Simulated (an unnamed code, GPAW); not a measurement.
# Energy-loss spectra of TiTeO (model structure) at finite momentum

What would EELS show for TiTeO (model structure) at finite q? The structure is a model built here, which may or may not match a known phase. The cell is first relaxed with the unnamed code.

Main program and level: GPAW 26.7.0; DFT, RPBE, plane-wave PAW (GPAW data sets), scalar-relativistic, RPA, finite momentum transfer.

## Step 1: The starting structure

The cell holds 3 atoms: 1 Te, 1 Ti and 1 O. Its edges and angles: a = 3.290 Å, b = 3.290 Å, c = 29.432 Å, α = 90.0°, β = 90.0°, γ = 120.0°. All S replaced by O in a single layer of TiTeS. Vacuum lies along c. The height across the vacuum is the one that the program set for its solve, not the one typed.

As a file:

```cif
data_structure
_symmetry_space_group_name_H-M 'P 1'
_symmetry_Int_Tables_number 1
_cell_length_a 3.2896
_cell_length_b 3.2896
_cell_length_c 29.4321
_cell_angle_alpha 90.000
_cell_angle_beta 90.000
_cell_angle_gamma 120.000
_cell_volume 275.84
loop_
_atom_site_label
_atom_site_type_symbol
_atom_site_fract_x
_atom_site_fract_y
_atom_site_fract_z
_atom_site_occupancy
Te1 Te 0.66667 0.33333 0.37206 1
Ti2 Ti 0.00000 0.00000 0.31412 1
O3 O 0.33333 0.66667 0.27638 1
```

## Step 2: Relaxation

Spectra hang on bond lengths, so the cell is first brought to its minimum.

This step: DFT, RPBE, plane-wave PAW, default files, scalar-relativistic, relaxation (unnamed code).

Contents of input.yaml:

```yaml
crystal:
  lattice:
    - [3.2896478995, -5.8e-09, 0.0]
    - [-1.6448239447, 2.8489186533, 0.0]
    - [0.0, 0.0, 19.08473845]
  atoms:
    - { symbol: Te, position: [0.6666666667, 0.3333333333, 0.573778] }
    - { symbol: Ti, position: [0.0, 0.0, 0.48442442] }
    - { symbol: O, position: [0.3333333333, 0.6666666667, 0.426222] }
  periodic: [true, true, false]
kpoints:
  mp_grid: { grid: [8, 8, 1] }
scf:
  occupations: { method: fermi_dirac, width: 0.05 }
hamiltonian:
  xc: rpbe
output:
  forces: true
  stress: true
  write_density: true
  write_potential: true
  elf: true
  volumetric_format: npy
relax:
  f_tol: 0.02
  max_steps: 50
  cell: {}
```

The run is started by

```bash
> dft run input.yaml --threads 1 --pin off --max-ram 4096MiB --backend cpu --events-out ev --progress --plain --runs-dir out
```

Numbers of over 12 decimals in the logs are rounded to 6 here.

The program printed:

```text
[...]
F+E_penalty+E_count = -10064.67865570 eV   max|allowed force component| = 8.141e-4 eV/Å   (the final SCF, on the basis selected at the relaxed cell)
  cell:  # Å, volume = 287.3956 Å³
    - [3.357870, -5.9362248359510486e-9, 0]
    - [-1.678935, 2.908000, 0]
    - [0, 0, 29.432135]
  atoms:
    - { symbol: Te, position: [0.666667, 0.333333, 0.374332] }
    - { symbol: Ti, position: [0, 2.9493409954357766e-18, 0.305209] }
    - { symbol: O, position: [0.333333, 0.666667, 0.283008] }
[key lines of the parts left out:]
SCF converged after 7 iterations
Free energy (F): -10064.678656 eV
Fermi energy:    -3.720782 eV
P = ½ c Tr σ = 0.0025 N/m
```

Run time: 59 s. Hardware: 1 thread of Arm Neoverse V1, shared host; peak memory 0.46 GiB.

With the open boundary the program solves in a cell lengthened to 29.4 Å along the normal; volumes below are of that cell.

Step by step:

| step | energy less that of the first step (eV) | largest force component (eV/Å) | volume (Å³) |
| --- | --- | --- | --- |
| 1 | 0.0000 | 7.3475 | 275.84 |
| 2 | -1.2618 | 1.6243 | 279.02 |
| 3 | -1.3892 | 0.3568 | 288.15 |
| 4 | -1.4010 | 0.0851 | 286.85 |
| 5 | -1.4011 | 0.0807 | 287.21 |
| 6 | -1.4014 | 0.0042 | 287.06 |
| 7* | -1.4051 | 0.0040 | 287.06 |
| 8 | -1.4050 | 0.0008 | 287.40 |
| 9* | -1.4051 | 0.0008 | 287.40 |

Relaxation steps marked * repeat the geometry before them on a plane-wave basis chosen anew for their cell, so energy and pressure can jump there.

Forces are held to the 6 operations that the run works with; a distortion that breaks them can't arise in this run.

| cell as run | before | after | change |
| --- | --- | --- | --- |
| a (Å) | 3.290 | 3.358 | +2.1 % |
| b (Å) | 3.290 | 3.358 | +2.1 % |

The atoms that moved most (Å, along periodic axes as changes of fractional coordinates times the final cell, across vacuum about the mean position):

| atom | dx | dy | dz | length |
| --- | --- | --- | --- | --- |
| Ti2 | 0.000 | 0.000 | -0.262 | 0.262 |
| O3 | 0.000 | 0.000 | 0.195 | 0.195 |
| Te1 | 0.000 | 0.000 | 0.067 | 0.067 |

Final coordinates:

```xyz
3
Lattice="3.3579 0.0000 0.0000 -1.6789 2.9080 0.0000 0.0000 0.0000 29.4321" Properties=species:S:1:pos:R:3
Te    1.6789    0.9693   11.0174
Ti    0.0000    0.0000    8.9829
O     0.0000    1.9387    8.3295
```

The relaxation ends with a largest force component of 8.1e-4 eV/Å.

## Step 3: Ground state

The self-consistent density comes first; it also tells whether there is a gap, which decides the occupations and the need for a Drude term.

This step: DFT, RPBE, plane-wave PAW (GPAW data sets), scalar-relativistic, ground state (GPAW 26.7.0).

The cell differs from the one that the last finished run ended in (c 29.432 → 19.085 Å).

Contents of gs.py:

```python
from ase import Atoms
from ase.dft.bandgap import bandgap
from gpaw import GPAW, PW, FermiDirac

atoms = Atoms(['Te', 'Ti', 'O'],
              cell=[[3.357869566804, -0.000000005894, 0.000000000000],
                    [-1.678934778297, 2.908000350394, 0.000000000000],
                    [0.000000000000, 0.000000000000, 19.084738450000]],
              scaled_positions=[[0.666666666667, 0.333333333333, 0.570419436900],
                                [1.000000000000, 0.000000000000, 0.463818572700],
                                [0.333333333333, 0.666666666667, 0.429580563100]],
              pbc=[True, True, False])
atoms.calc = GPAW(mode=PW(500), xc='RPBE', kpts={'size': (8, 8, 1), 'gamma': True},
                  occupations=FermiDirac(0.05), maxiter=150, txt='gs.txt')
print('energy (eV)', atoms.get_potential_energy())
print('Fermi level (eV)', atoms.calc.get_fermi_level())
print('valence electrons', atoms.calc.get_number_of_electrons())
print('gap (eV)', bandgap(atoms.calc, output=None)[0])
print('direct gap (eV)', bandgap(atoms.calc, direct=True, output=None)[0])
atoms.calc.write('gs.gpw')
```

The run is started by

```bash
> OMP_NUM_THREADS=1 python gs.py
```

The program printed:

```text
__  _  _
 | _ |_)|_||  |
 |__||  | ||/\| - 26.7.0

Versions:
  Python: 3.12.14
  ASE:    3.29.0
  Numpy:  2.5.5
  Scipy:  1.18.1
  Libxc:  7.0.0

Input parameters:
  mode=PW(ecut=500.0),
  kpts=MonkhorstPack(size=(8, 8, 1), gamma=True),
  maxiter=150,
  occupations=Occupations(name='fermi-dirac', width=0.05, fixmagmom=False),
  xc=XC(name='RPBE')

Diagonalizing LCAO Hamiltonian
Converting LCAO to pw mode

[...]
|          0 |       -58.738 |     2.000 |
|        ... |               |           |
|          2 |       -34.886 |     2.000 |
|          3 |       -34.869 |     2.000 |
[...]
|         17 |         3.436 |     0.000 |
|         18 |         3.436 |     0.000 |

No gap
No difference between direct/indirect transitions
vacuum-level: 3.462  # V

--- standard output ---
energy (eV) -18.622310
Fermi level (eV) -0.274750
valence electrons 24.0
gap (eV) 0.0
direct gap (eV) 0.0
[key lines of the parts left out:]
Converged in 15 steps
Free energy:     -18.628949
dipole moment: (19.273470, -11.127597, -0.029789)  # |e|*Ang
```

This run has no spin polarisation, although Ti can carry a moment.

This step gave:

| Item | Value |
| --- | --- |
| energy | -18.62 eV |
| Fermi energy | -0.2748 eV |
| electrons | 24 |

There are states at the Fermi level within the smearing, so the occupations stay smeared.

## Step 4: Bands for the response

The response needs many more empty bands than the density does.

This step: DFT, RPBE, plane-wave PAW (GPAW data sets), scalar-relativistic, bands at fixed density (GPAW 26.7.0).

Contents of nscf.py:

```python
from ase.dft.bandgap import bandgap
from gpaw import GPAW, FermiDirac

calc = GPAW('gs.gpw').fixed_density(kpts={'size': (30, 30, 1), 'gamma': True}, nbands=52, convergence={'bands': 46},
                                    occupations=FermiDirac(0.05), txt='nscf.txt')
print('gap (eV)', bandgap(calc, output=None)[0])
print('direct gap (eV)', bandgap(calc, direct=True, output=None)[0])
print('top band over the Fermi level (eV)', min(calc.get_eigenvalues(kpt=k)[45] for k in range(len(calc.get_ibz_k_points()))) - calc.get_fermi_level())
calc.write('full.gpw', mode='all')
```

The run is started by

```bash
> OMP_NUM_THREADS=1 python nscf.py
```

The program printed:

```text
Diagonalizing LCAO Hamiltonian
Converting LCAO to pw mode
convergence criteria:
- Maximum integral of absolute [eigenst]ate change: 4e-08 eV^2 / valence electron
maximum number of iterations: 150

SCF iterations
|iter     |      energy | eigst |  dens |
|iter:   1||             | +3.46 |       |
|iter:   2||             | +2.06 |       |
|iter:   3||             | +1.14 |       |
[...]
|iter:  13||             | -6.57 |       |
|iter:  14||             | -7.19 |       |
|iter:  15||             | -7.74c|       |
SCF steps: 15
  __  _  _
 | _ |_)|_||  |
 |__||  | ||/\| - 26.7.0

Versions:
  Python: 3.12.14
  ASE:    3.29.0
  Numpy:  2.5.5
  Scipy:  1.18.1
  Libxc:  7.0.0

Input parameters:
  mode=PW(ecut=500.0),
  convergence={'bands': 46},
  gpts=array([ 18,  18, 100]),
  kpts=MonkhorstPack(size=(30, 30, 1), gamma=True),
  maxiter=150,
  nbands=52,
  occupations=Occupations(name='fermi-dirac', width=0.05, fixmagmom=False),
  parallel={},
  xc=XC(name='RPBE')

--- standard output ---
gap (eV) 0.0
direct gap (eV) 0.0
top band over the Fermi level (eV) 16.587578
```

## Step 5: Loss at finite momentum

The inverse dielectric function at finite momentum is what electrons and inelastic X-rays measure.

This step: DFT, RPBE, plane-wave PAW (GPAW data sets), scalar-relativistic, RPA, finite momentum transfer (GPAW 26.7.0).

Contents of eels.py:

```python
import numpy as np
from gpaw.response.df import DielectricFunction

df = DielectricFunction('full.gpw', frequencies={'type': 'nonlinear', 'domega0': 0.03, 'omega2': 8},
                        ecut=30,
                        eta=0.2,
                        nbands=46,
                        truncation='2D',
                        txt='df.txt')
for i, q_c in enumerate([[0.0000000000, 0.0666666667, 0.0000000000], [0.0000000000, 0.1666666667, 0.0000000000], [0.0000000000, 0.3333333333, 0.0000000000], [0.0000000000, 0.5000000000, 0.0000000000], [0.0000000000, 0.7333333333, 0.0000000000], [0.0000000000, 1.0000000000, 0.0000000000]]):
    df.get_eels_spectrum(xc='RPA', q_c=np.array(q_c), filename=f'eels_{i}.csv')
```

The run is started by

```bash
> OMP_NUM_THREADS=1 python eels.py
```

The program printed:

```text
Using integrator: PointIntegrator
NonLinearFrequencyDescriptor(from 0.000 to 78.754 eV, 518 points)
Nonperiodic BCs:  [False False  True]
Using integrator: PointIntegrator
NonLinearFrequencyDescriptor(from 0.000 to 78.754 eV, 518 points)
Nonperiodic BCs:  [False False  True]
Using integrator: PointIntegrator

Calculating chi0 body with:
    Ground state adapter containing:
    Number of spins: 1
    Number of kpoints: 900
    Number of irreducible kpoints: 91
    Number of completely occupied states: 10
    Number of partially occupied states: 14

    Linear response parametrization:
    q_c: [0.0, 0.0666666667, 0.0]
    Number of frequency points: 518
    Planewave cutoff: 30.0
    Number of bands: 46
    Number of planewaves: 81
    Broadening (eta): 0.2

Integrating chi0 body.

Symmetries of q_c:
    Direct symmetries (Uq -> q): 2
    Indirect symmetries (TUq -> q): 0
In total 2 allowed symmetries.

465 groups of equivalent kpoints. 48.333333% reduction.

Integral kind: spectral function
```

This step gave:

| Item | Value |
| --- | --- |
| centre of weight of the strongest loss peak in the window | 10.49 eV |

The momentum lies along (0.00, 1.00, 0.00); shown as far as the bands summed reach, 17 eV; for a sheet the height is as the program scales it. Loss function −Im 1/ε(q,E) against energy loss; read off at these points:

| energy loss (eV) | q = 0.14 Å⁻¹ | q = 0.36 Å⁻¹ | q = 0.72 Å⁻¹ | q = 1.08 Å⁻¹ | q = 1.58 Å⁻¹ |
| --- | --- | --- | --- | --- | --- |
| 0.00 | 0 | 0 | 0 | 0 | 0 |
| 0.50 | 0.0426 | 0.0117 | 0.00358 | 0.00178 | 0.00146 |
| 1.00 | 0.0818 | 0.0209 | 0.00803 | 0.00394 | 0.00295 |
| 1.50 | 0.108 | 0.0277 | 0.0124 | 0.00762 | 0.00461 |
| 2.00 | 0.161 | 0.0416 | 0.0166 | 0.0113 | 0.00744 |
| 2.50 | 0.239 | 0.0532 | 0.0233 | 0.0171 | 0.0119 |
| 3.00 | 0.275 | 0.0687 | 0.0329 | 0.0236 | 0.0180 |
| 3.50 | 0.339 | 0.0973 | 0.0354 | 0.0273 | 0.0194 |
| 4.00 | 0.454 | 0.136 | 0.0460 | 0.0336 | 0.0193 |
| 4.50 | 0.309 | 0.0963 | 0.0404 | 0.0312 | 0.0222 |
| 5.00 | 0.380 | 0.101 | 0.0505 | 0.0397 | 0.0285 |
| 5.50 | 0.514 | 0.150 | 0.0701 | 0.0572 | 0.0390 |
| 6.00 | 0.600 | 0.214 | 0.102 | 0.0787 | 0.0532 |
| 6.50 | 0.468 | 0.227 | 0.0993 | 0.0642 | 0.0507 |
| 7.00 | 0.387 | 0.189 | 0.0995 | 0.0683 | 0.0533 |
| 7.50 | 0.428 | 0.163 | 0.103 | 0.0669 | 0.0527 |
| 8.00 | 0.568 | 0.207 | 0.121 | 0.0750 | 0.0558 |
| 8.50 | 0.851 | 0.241 | 0.150 | 0.0948 | 0.0484 |
| 9.00 | 1.02 | 0.298 | 0.172 | 0.101 | 0.0496 |
| 9.50 | 1.29 | 0.347 | 0.204 | 0.133 | 0.0593 |
| 10.00 | 1.18 | 0.424 | 0.187 | 0.145 | 0.0759 |
| 10.50 | 1.23 | 0.434 | 0.186 | 0.149 | 0.0949 |
| 11.00 | 1.03 | 0.470 | 0.200 | 0.147 | 0.108 |
| 11.50 | 1.02 | 0.464 | 0.207 | 0.149 | 0.104 |
| 12.00 | 0.961 | 0.507 | 0.220 | 0.158 | 0.106 |
| 12.50 | 0.878 | 0.574 | 0.216 | 0.151 | 0.107 |
| 13.00 | 0.729 | 0.597 | 0.222 | 0.168 | 0.108 |
| 13.50 | 0.684 | 0.609 | 0.232 | 0.173 | 0.118 |
| 14.00 | 0.626 | 0.617 | 0.242 | 0.171 | 0.124 |
| 14.50 | 0.561 | 0.633 | 0.258 | 0.177 | 0.131 |
| 15.00 | 0.568 | 0.646 | 0.282 | 0.182 | 0.135 |
| 15.44 | 0.526 | 0.648 | 0.295 | 0.183 | 0.134 |
| 15.50 | 0.520 | 0.646 | 0.295 | 0.183 | 0.134 |
| 16.00 | 0.482 | 0.630 | 0.311 | 0.180 | 0.139 |
| 16.50 | 0.420 | 0.589 | 0.333 | 0.179 | 0.140 |

The most distinct maxima of the loss function −Im 1/ε(q,E) (q = 0.14 Å⁻¹) lie at 5.97 and 9.55 eV, the highest at 9.55 eV.

## Step 6: Outcome

```json
{
 "centre of weight of the strongest loss peak in the window (loss at finite momentum, q = 0.14 per Å)": "10.5 eV"
}
```

What this shows: At q = 0.14 Å⁻¹ the loss function has distinct maxima near 4.0 eV, 6.0 eV, 9.5 eV and 10.3 eV. Heights and fine structure depend on the k-mesh and the broadening typed. Spin-orbit coupling is left out although heavy atoms are present. The run has no spin polarisation; a magnetic or correlated state could open a gap and remove the low-energy features. The window ends at 17 eV, and stronger loss can lie above it. 

[Machine, clock and banner lines and Python warnings are left out of the logs.]

[Logs are printed without paths, hosts, clocks, repeated set-up lines and the standing remarks that a program may print on its own settings, such as how far it seeks lower states.]

[Hosts, paths, dates, database ids (printed as entryN), source tags and the programs' standing remarks are cut or masked in the printed files.]
